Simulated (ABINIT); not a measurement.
# Quasiparticle gap of SnS2 (Berndtite-2T) in ABINIT, part 2 of 3

Aim: the G0W0 gap of SnS2 (Berndtite-2T) on LDA, step by step.

ABINIT 10.8.3; LDA and many-body steps on it, plane waves. Known limits of the many-body steps: not at the basis limit; no spin-orbit coupling; coarse k mesh.

So far. Step 2 (Ground state): The gap is indirect, with the least direct gap 0.44 eV higher.

The database entry behind the starting cell differs from later determinations by our own check (c about 0.5 % short), so it need not match the best structure at ambient conditions.

**3. Bands along the symmetry lines**

Level of this step: DFT, LDA, plane waves, norm-conserving pseudopotentials (ABINIT).

Levels along a band path, at the cheap level, show where the edges lie and whether the meshes to come will hold them.

Contents of run.abi:

```
acell 3*1.0 Angstrom
rprim 
  3.639000000016 -0.000000000004 0.000000000000
  -1.819500000005 3.151466444388 0.000000000000
  0.000000000000 0.000000000000 5.868000000000
ntypat 2
znucl 50 16
natom 3
typat 1 2 2
xred 
  0.000000000000 0.000000000000 0.000000000000
  0.333333333333 0.666666666667 0.250000000000
  0.666666666667 0.333333333333 0.750000000000
pp_dirpath "pseudos"
pseudos "Sn.upf, S.upf"
ecut 38
iscf -2
irdden 1
kptopt 0
nkpt 75
kpt 
  0.00000000 0.00000000 0.00000000
  0.06250000 0.00000000 0.00000000
  0.12500000 0.00000000 0.00000000
  0.18750000 0.00000000 0.00000000
  0.25000000 0.00000000 0.00000000
  0.31250000 0.00000000 0.00000000
  0.37500000 0.00000000 0.00000000
  0.43750000 0.00000000 0.00000000
  0.50000000 0.00000000 0.00000000
  0.47916667 0.04166667 0.00000000
  0.45833333 0.08333333 0.00000000
  0.43750000 0.12500000 0.00000000
  0.41666666 0.16666666 0.00000000
  0.39583333 0.20833333 0.00000000
  0.37500000 0.25000000 0.00000000
  0.35416666 0.29166666 0.00000000
  0.33333333 0.33333333 0.00000000
  0.29166666 0.29166666 0.00000000
  0.25000000 0.25000000 0.00000000
  0.20833333 0.20833333 0.00000000
  0.16666666 0.16666666 0.00000000
  0.12500000 0.12500000 0.00000000
  0.08333333 0.08333333 0.00000000
  0.04166667 0.04166667 0.00000000
  0.00000000 0.00000000 0.00000000
  0.00000000 0.00000000 0.06250000
  0.00000000 0.00000000 0.12500000
  0.00000000 0.00000000 0.18750000
  0.00000000 0.00000000 0.25000000
  0.00000000 0.00000000 0.31250000
  0.00000000 0.00000000 0.37500000
  0.00000000 0.00000000 0.43750000
  0.00000000 0.00000000 0.50000000
  0.06250000 0.00000000 0.50000000
  0.12500000 0.00000000 0.50000000
  0.18750000 0.00000000 0.50000000
  0.25000000 0.00000000 0.50000000
  0.31250000 0.00000000 0.50000000
  0.37500000 0.00000000 0.50000000
  0.43750000 0.00000000 0.50000000
  0.50000000 0.00000000 0.50000000
  0.47916667 0.04166667 0.50000000
  0.45833333 0.08333333 0.50000000
  0.43750000 0.12500000 0.50000000
  0.41666666 0.16666666 0.50000000
  0.39583333 0.20833333 0.50000000
  0.37500000 0.25000000 0.50000000
  0.35416666 0.29166666 0.50000000
  0.33333333 0.33333333 0.50000000
  0.29166666 0.29166666 0.50000000
  0.25000000 0.25000000 0.50000000
  0.20833333 0.20833333 0.50000000
  0.16666666 0.16666666 0.50000000
  0.12500000 0.12500000 0.50000000
  0.08333333 0.08333333 0.50000000
  0.04166667 0.04166667 0.50000000
  0.00000000 0.00000000 0.50000000
  0.50000000 0.00000000 0.50000000
  0.50000000 0.00000000 0.43750000
  0.50000000 0.00000000 0.37500000
  0.50000000 0.00000000 0.31250000
  0.50000000 0.00000000 0.25000000
  0.50000000 0.00000000 0.18750000
  0.50000000 0.00000000 0.12500000
  0.50000000 0.00000000 0.06250000
  0.50000000 0.00000000 0.00000000
  0.33333333 0.33333333 0.50000000
  0.33333333 0.33333333 0.43750000
  0.33333333 0.33333333 0.37500000
  0.33333333 0.33333333 0.31250000
  0.33333333 0.33333333 0.25000000
  0.33333333 0.33333333 0.18750000
  0.33333333 0.33333333 0.12500000
  0.33333333 0.33333333 0.06250000
  0.33333333 0.33333333 0.00000000
istwfk *1
nband 27
nbdbuf 5
tolwfr 1e-07
nstep 50
prtwf 0
prtvol 0
indata_prefix "in"
outdata_prefix "out"
tmpdata_prefix "tmp"
```

On the command line:

```console
OMP_NUM_THREADS=1 mpirun -n 4 abinit run.abi > log
```

Numbers of over 12 decimals in the logs are rounded to 6 here.

Output:

```text
.Version 10.8.3 of ABINIT. v10.8.2 released Aug 2026.

 Symmetries : space group P-3 m 1 (#164); Bravais hP (primitive hexag.)
[... echo of the input left out ...]
== DATASET  1 ==================================================================
-   mpi_nproc: 4, omp_nthreads: 1 (-1 if OMP is not activated)

--- !DatasetInfo
iteration_state: {dtset: 1, }
dimensions: {natom: 3, nkpt: 75, mband: 27, nsppol: 1, nspinor: 1, nspden: 1, mpw: 5155, }
cutoff_energies: {ecut:  38.0, pawecutdg:  -1.0, }
electrons: {nelect:   3.40000000E+01, charge:   0.00000000E+00, occopt:   1.00000000E+00, tsmear:   1.00000000E-02, }

 Real(R)+Recip(G) space primitive vectors, cartesian coordinates (Bohr,Bohr^-1):
 R(1)=  6.8767134  0.0000000  0.0000000  G(1)=  0.1454183  0.0839573  0.0000000
 R(2)= -3.4383567  5.9554085  0.0000000  G(2)=  0.0000000  0.1679146  0.0000000
 R(3)=  0.0000000  0.0000000 11.0889129  G(3)=  0.0000000  0.0000000  0.0901802
 Unit cell volume ucvol=  4.5413131E+02 bohr^3
 Angles (23,13,12)=  9.00000000E+01  9.00000000E+01  1.20000000E+02 degrees

 getcut: wavevector=  0.0000  0.0000  0.0000  ngfft=  40  40  64
         ecut(hartree)=     38.000   => boxcut(ratio)=   2.07986

--- Pseudopotential description ------------------------------------------------
- Sn Generated using ONCVPSP code by D. R. Hamann
- 50.00000  22.00000  180309                  znucl, zion, pspdat
12 -1012 2 -1 1608                            pspcod,pspxc,lmax,lloc,mmax
     nproj     2     2     2
  pspatm : epsatm=   27.51067946
         --- l  ekb(1:nproj) -->
             0    9.730369   -0.593632
             1    3.965824   -0.290188
             2   -2.469055   -0.630375
 pspatm: atomic psp has been read  and splines computed

- S Generated using ONCVPSP code by D. R. Hamann
- 16.00000   6.00000  180309                  znucl, zion, pspdat
12 -1012 2 -1 1132                            pspcod,pspxc,lmax,lloc,mmax
     nproj     2     2     2
  pspatm : epsatm=    8.64647033
         --- l  ekb(1:nproj) -->
[...]
pspatm: atomic psp has been read  and splines computed

--------------------------------------------------------------------------------

================================================================================
 prteigrs : about to open file out_EIG
 Non-SCF case, kpt    1 (  0.00000  0.00000  0.00000), residuals and eigenvalues=
  4.48E-08  1.80E-08  2.70E-08  1.45E-08  4.75E-08  4.95E-08  1.49E-08  2.41E-08
  6.52E-08  5.47E-08  9.12E-08  3.23E-08  4.39E-08  6.50E-08  3.55E-08  7.65E-08
  6.83E-08  8.00E-08  4.02E-08  5.57E-08  7.01E-08  7.54E-08  5.21E-08  2.14E-06
[...]
-4.5529E+00 -2.9325E+00 -2.9325E+00 -2.9323E+00 -5.9677E-01 -5.9677E-01
 -5.9483E-01 -5.9384E-01 -5.9384E-01 -3.3940E-01 -2.6043E-01 -4.0637E-02
  1.4707E-01  1.4707E-01  1.5794E-01  1.5794E-01  1.7195E-01  2.3508E-01
[...]
Non-SCF case, kpt    2 (  0.06250  0.00000  0.00000), residuals and eigenvalues=
[...]
Non-SCF case, kpt    3 (  0.12500  0.00000  0.00000), residuals and eigenvalues=
[...]
Non-SCF case, kpt   74 (  0.33333  0.33333  0.06250), residuals and eigenvalues=
[...]
Non-SCF case, kpt   75 (  0.33333  0.33333  0.00000), residuals and eigenvalues=
[...]
3.7806E-02  3.7806E-02  5.0268E-02  1.1749E-01  1.1749E-01  2.3981E-01
  4.2384E-01  4.2384E-01  4.5108E-01  4.5275E-01  4.9310E-01  4.9310E-01
[...]
--- !ResultsGS
iteration_state: {dtset: 1, }
comment   : Summary of ground state results
lattice_vectors:
- [  6.8767134,  -0.0000000,   0.0000000, ]
- [ -3.4383567,   5.9554085,   0.0000000, ]
- [  0.0000000,   0.0000000,  11.0889129, ]
lattice_lengths: [   6.87671,    6.87671,   11.08891, ]
lattice_angles: [ 90.000,  90.000, 120.000, ] # degrees, (23, 13, 12)
lattice_volume:   4.5413131E+02
convergence: {deltae:  0.000E+00, res2:  0.000E+00, residm:  9.941E-08, diffor:  0.000E+00, }
etotal    :  -2.43644798E+02
entropy   :   0.00000000E+00
fermie    :   1.71947072E-01
cartesian_stress_tensor: null
pressure_GPa: null
xred      :
- [  0.0000E+00,   0.0000E+00,   0.0000E+00, Sn]
- [  3.3333E-01,   6.6667E-01,   2.5000E-01,  S]
- [  6.6667E-01,   3.3333E-01,   7.5000E-01,  S]
cartesian_forces: null
force_length_stats: {min: null, max: null, mean: null, }

 Integrated electronic density in atomic spheres:
 ------------------------------------------------
 Atom  Sphere_radius  Integrated_density
[...]
================================================================================

 ----iterations are completed or convergence reached----

 Mean square residual over all n,k,spin=   45.031E-09; max=  99.407E-09
 reduced coordinates (array xred) for    3 atoms
[...]
cartesian coordinates (angstrom) at end:
    1      0.000000     0.000000     0.000000
    2      2e-12     2.100978     1.467000
    3      1.819500     1.050489     4.401000
 length scales=  1.889726125908  1.889726125908  1.889726125908 bohr
              =  1.000000000000  1.000000000000  1.000000000000 angstroms
 prteigrs : about to open file out_EIG
 Eigenvalues (hartree) for nkpt=  75  k points:
 kpt#   1, nband= 27, wtk=  1.00000, kpt=  0.0000  0.0000  0.0000 (reduced coord)
[...]
kpt#   2, nband= 27, wtk=  1.00000, kpt=  0.0625  0.0000  0.0000 (reduced coord)
[...]
kpt#   3, nband= 27, wtk=  1.00000, kpt=  0.1250  0.0000  0.0000 (reduced coord)
[...]
kpt#  74, nband= 27, wtk=  1.00000, kpt=  0.3333  0.3333  0.0625 (reduced coord)
[...]
0.62289    0.62631    0.65047
 kpt#  75, nband= 27, wtk=  1.00000, kpt=  0.3333  0.3333  0.0000 (reduced coord)
[...]
-0.59278   -0.24436   -0.24436   -0.09990    0.03781    0.03781    0.05027    0.11749
   0.11749    0.23981    0.42384    0.42384    0.45108    0.45275    0.49310    0.49310
   0.62333    0.62360    0.64311

== END DATASET(S) ==============================================================
================================================================================

 -outvars: echo values of variables after computation  --------
            nband          27
             nkpt          75
          spgroup         164
 [... the other variables as echoed above ...]

 Calculation completed.
```

Wall time 30 s (4 MPI ranks of Arm Neoverse V2, shared host); peak memory 0.42 GiB; 2 min of CPU time.

This step gave:

- gap: 1.228 eV
- k of the valence top: 0.0417, 0.0417, 0
- k of the conduction bottom: 0.5, 0, 0.3125
- least direct gap: 1.718 eV

The gap is 1.228 eV, −0.048 eV from the run before at this level.

Electronic bands along the path, in eV, zero at the top of the highest filled band:

| point | band 14 | band 15 | band 16 | band 17 | band 18 | band 19 | band 20 | band 21 |
| --- | --- | --- | --- | --- | --- | --- | --- | --- |
| Γ | -0.69 | -0.39 | -0.39 | -0.01 | 1.71 | 3.43 | 5.26 | 5.26 |
| halfway | -2.27 | -1.93 | -0.21 | -0.17 | 2.45 | 4.48 | 6.00 | 6.13 |
| M | -2.84 | -2.64 | -1.12 | -0.32 | 1.55 | 4.25 | 5.73 | 5.95 |
| halfway | -3.28 | -2.79 | -1.25 | -1.16 | 1.94 | 5.63 | 5.85 | 6.63 |
| K | -3.66 | -3.32 | -1.49 | -1.49 | 1.84 | 6.84 | 6.84 | 7.59 |
| halfway | -3.40 | -1.34 | -1.23 | -0.17 | 2.64 | 5.53 | 5.57 | 6.27 |
| Γ | -0.69 | -0.39 | -0.39 | -0.01 | 1.71 | 3.43 | 5.26 | 5.26 |
| halfway | -0.74 | -0.74 | -0.31 | -0.31 | 2.46 | 3.48 | 5.12 | 5.12 |
| A | -0.77 | -0.77 | -0.25 | -0.25 | 2.94 | 3.51 | 4.99 | 4.99 |
| halfway | -1.79 | -1.68 | -1.39 | -0.43 | 2.18 | 4.94 | 6.13 | 6.25 |
| L | -2.47 | -1.87 | -0.79 | -0.69 | 1.31 | 4.47 | 5.31 | 6.22 |
| halfway | -3.55 | -2.67 | -0.60 | -0.42 | 2.21 | 4.99 | 5.75 | 6.10 |
| H | -4.20 | -3.72 | -0.37 | -0.37 | 2.93 | 5.16 | 5.16 | 6.88 |
| halfway | -2.70 | -1.82 | -0.92 | -0.80 | 2.62 | 5.15 | 6.19 | 6.26 |
| A | -0.77 | -0.77 | -0.25 | -0.25 | 2.94 | 3.51 | 4.99 | 4.99 |
| jump to L | -2.47 | -1.87 | -0.79 | -0.69 | 1.31 | 4.47 | 5.31 | 6.22 |
| halfway | -2.56 | -2.44 | -0.77 | -0.50 | 1.27 | 4.35 | 6.05 | 6.35 |
| M | -2.84 | -2.64 | -1.12 | -0.32 | 1.55 | 4.25 | 5.73 | 5.95 |
| jump to H | -4.20 | -3.72 | -0.37 | -0.37 | 2.93 | 5.16 | 5.16 | 6.88 |
| halfway | -3.97 | -3.53 | -0.92 | -0.92 | 2.35 | 5.93 | 5.93 | 7.25 |
| K | -3.66 | -3.32 | -1.49 | -1.49 | 1.84 | 6.84 | 6.84 | 7.59 |

**4. Empty states on the mesh, 3×3×2 mesh, 242 bands**

The sums over transitions need many empty states on a uniform mesh; this step solves for them.

Contents of run.abi:

```
acell 3*1.0 Angstrom
rprim 
  3.639000000016 -0.000000000004 0.000000000000
  -1.819500000005 3.151466444388 0.000000000000
  0.000000000000 0.000000000000 5.868000000000
ntypat 2
znucl 50 16
natom 3
typat 1 2 2
xred 
  0.000000000000 0.000000000000 0.000000000000
  0.333333333333 0.666666666667 0.250000000000
  0.666666666667 0.333333333333 0.750000000000
pp_dirpath "pseudos"
pseudos "Sn.upf, S.upf"
ecut 38
ngkpt 3 3 2
nshiftk 1
shiftk 0 0 0
kptopt 1
chksymbreak 0
iscf -2
irdden 1
istwfk *1
nband 242
nbdbuf 22
tolwfr 1e-09
nstep 60
prtvol 0
indata_prefix "in"
outdata_prefix "out"
tmpdata_prefix "tmp"
```

Output:

```text
.Version 10.8.3 of ABINIT. v10.8.2 released Aug 2026.

 Symmetries : space group P-3 m 1 (#164); Bravais hP (primitive hexag.)
[... echo of the input left out ...]
== DATASET  1 ==================================================================
-   mpi_nproc: 4, omp_nthreads: 1 (-1 if OMP is not activated)

--- !DatasetInfo
iteration_state: {dtset: 1, }
dimensions: {natom: 3, nkpt: 6, mband: 242, nsppol: 1, nspinor: 1, nspden: 1, mpw: 5155, }
cutoff_energies: {ecut:  38.0, pawecutdg:  -1.0, }
electrons: {nelect:   3.40000000E+01, charge:   0.00000000E+00, occopt:   1.00000000E+00, tsmear:   1.00000000E-02, }

 Real(R)+Recip(G) space primitive vectors, cartesian coordinates (Bohr,Bohr^-1):
 R(1)=  6.8767134  0.0000000  0.0000000  G(1)=  0.1454183  0.0839573  0.0000000
 R(2)= -3.4383567  5.9554085  0.0000000  G(2)=  0.0000000  0.1679146  0.0000000
 R(3)=  0.0000000  0.0000000 11.0889129  G(3)=  0.0000000  0.0000000  0.0901802
 Unit cell volume ucvol=  4.5413131E+02 bohr^3
 Angles (23,13,12)=  9.00000000E+01  9.00000000E+01  1.20000000E+02 degrees

 getcut: wavevector=  0.0000  0.0000  0.0000  ngfft=  40  40  64
         ecut(hartree)=     38.000   => boxcut(ratio)=   2.07986

--- Pseudopotential description ------------------------------------------------
- Sn Generated using ONCVPSP code by D. R. Hamann
- 50.00000  22.00000  180309                  znucl, zion, pspdat
12 -1012 2 -1 1608                            pspcod,pspxc,lmax,lloc,mmax
     nproj     2     2     2
  pspatm : epsatm=   27.51067946
         --- l  ekb(1:nproj) -->
             0    9.730369   -0.593632
             1    3.965824   -0.290188
             2   -2.469055   -0.630375
 pspatm: atomic psp has been read  and splines computed

- S Generated using ONCVPSP code by D. R. Hamann
- 16.00000   6.00000  180309                  znucl, zion, pspdat
12 -1012 2 -1 1132                            pspcod,pspxc,lmax,lloc,mmax
     nproj     2     2     2
  pspatm : epsatm=    8.64647033
         --- l  ekb(1:nproj) -->
[...]
pspatm: atomic psp has been read  and splines computed

--------------------------------------------------------------------------------

================================================================================
 prteigrs : about to open file out_EIG
 Non-SCF case, kpt    1 (  0.00000  0.00000  0.00000), residuals and eigenvalues=
  3.49E-10  2.84E-10  4.01E-10  4.97E-10  5.08E-10  7.95E-10  3.79E-10  3.47E-10
  3.92E-10  1.15E-10  1.76E-10  2.16E-10  1.97E-10  4.41E-10  1.58E-10  2.82E-10
  1.81E-10  2.46E-10  1.47E-10  1.01E-10  2.48E-10  1.89E-10  1.43E-10  2.99E-10
[...]
2.05E-04  3.60E-04
 -4.5529E+00 -2.9325E+00 -2.9325E+00 -2.9323E+00 -5.9677E-01 -5.9677E-01
 -5.9483E-01 -5.9384E-01 -5.9384E-01 -3.3940E-01 -2.6043E-01 -4.0637E-02
  1.4707E-01  1.4707E-01  1.5794E-01  1.5794E-01  1.7195E-01  2.3508E-01
[...]
4.3507E+00  4.3508E+00  4.3603E+00  4.3603E+00  4.3650E+00  4.3808E+00
  4.4087E+00  4.4087E+00  4.4127E+00  4.4127E+00  4.4395E+00  4.4477E+00
  4.4481E+00  4.4901E+00
 prteigrs : prtvol=0 or 1, do not print more k-points.

--- !ResultsGS
iteration_state: {dtset: 1, }
comment   : Summary of ground state results
lattice_vectors:
- [  6.8767134,  -0.0000000,   0.0000000, ]
- [ -3.4383567,   5.9554085,   0.0000000, ]
- [  0.0000000,   0.0000000,  11.0889129, ]
lattice_lengths: [   6.87671,    6.87671,   11.08891, ]
lattice_angles: [ 90.000,  90.000, 120.000, ] # degrees, (23, 13, 12)
lattice_volume:   4.5413131E+02
convergence: {deltae:  0.000E+00, res2:  0.000E+00, residm:  9.981E-10, diffor:  0.000E+00, }
etotal    :  -2.43644798E+02
entropy   :   0.00000000E+00
fermie    :   1.71947072E-01
cartesian_stress_tensor: null
pressure_GPa: null
xred      :
- [  0.0000E+00,   0.0000E+00,   0.0000E+00, Sn]
- [  3.3333E-01,   6.6667E-01,   2.5000E-01,  S]
- [  6.6667E-01,   3.3333E-01,   7.5000E-01,  S]
cartesian_forces: null
force_length_stats: {min: null, max: null, mean: null, }

 Integrated electronic density in atomic spheres:
 ------------------------------------------------
 Atom  Sphere_radius  Integrated_density
[...]
================================================================================

 ----iterations are completed or convergence reached----

 Mean square residual over all n,k,spin=   36.830E-11; max=  99.806E-11
 reduced coordinates (array xred) for    3 atoms
[...]
0.333333333333      0.666666666667      0.250000000000
       0.666666666667      0.333333333333      0.750000000000

 cartesian coordinates (angstrom) at end:
    1      0.000000     0.000000     0.000000
    2      2e-12     2.100978     1.467000
    3      1.819500     1.050489     4.401000
 length scales=  1.889726125908  1.889726125908  1.889726125908 bohr
              =  1.000000000000  1.000000000000  1.000000000000 angstroms
 prteigrs : about to open file out_EIG
 Eigenvalues (hartree) for nkpt=   6  k points:
 kpt#   1, nband=242, wtk=  0.05556, kpt=  0.0000  0.0000  0.0000 (reduced coord)
[...]
4.32717    4.32717    4.35005    4.35005    4.35071    4.35079    4.36029    4.36029
   4.36502    4.38084    4.40870    4.40870    4.41266    4.41268    4.43955    4.44769
   4.44807    4.49015
 prteigrs : prtvol=0 or 1, do not print more k-points.

== END DATASET(S) ==============================================================
================================================================================

 -outvars: echo values of variables after computation  --------
            nband         242
             nkpt           6
          spgroup         164
 [... the other variables as echoed above ...]

 Calculation completed.
```

The job ended after 84 s (4 MPI ranks; peak memory 0.43 GiB).

This step gave:

```yaml
gap: 1.718 eV
k_of_the_valence_top: 0, 0, 0
k_of_the_conduction_bottom: 0, 0, 0
least_direct_gap: 1.718 eV
k_points_computed: 6
lowest_point_of_the_top_converged_band_above_the_valence_top: 110.1329 eV
```

On this mesh the gap is 1.718 eV. The earlier step found 1.276 eV, so this mesh misses an edge.

(Part 2 of 3 ends here.)

[Paths, hosts, dates, memory and timing lines, banners, echoed tables and standing remarks are left out of the program output.]

[Logs are printed without paths, hosts, clocks, repeated set-up lines and the standing remarks that a program may print on its own settings, such as how far it seeks lower states.]

[Runs of the session that timed out or met a known fault of the program may be left out.]

[Hosts, paths, dates, database ids (printed as entryN), source tags and the programs' standing remarks are cut or masked in the printed files.]

[G0W0 gaps are taken among the corrected bands and points alone; a level outside them can change the order at an edge.]

[Where the unnamed code stands beside ABINIT at settings called matched, ABINIT's density can come from a denser mesh and the files from another edition; pairs whose starting gaps differed by over 0.03 eV were left out, so agreement reads better than it is.]
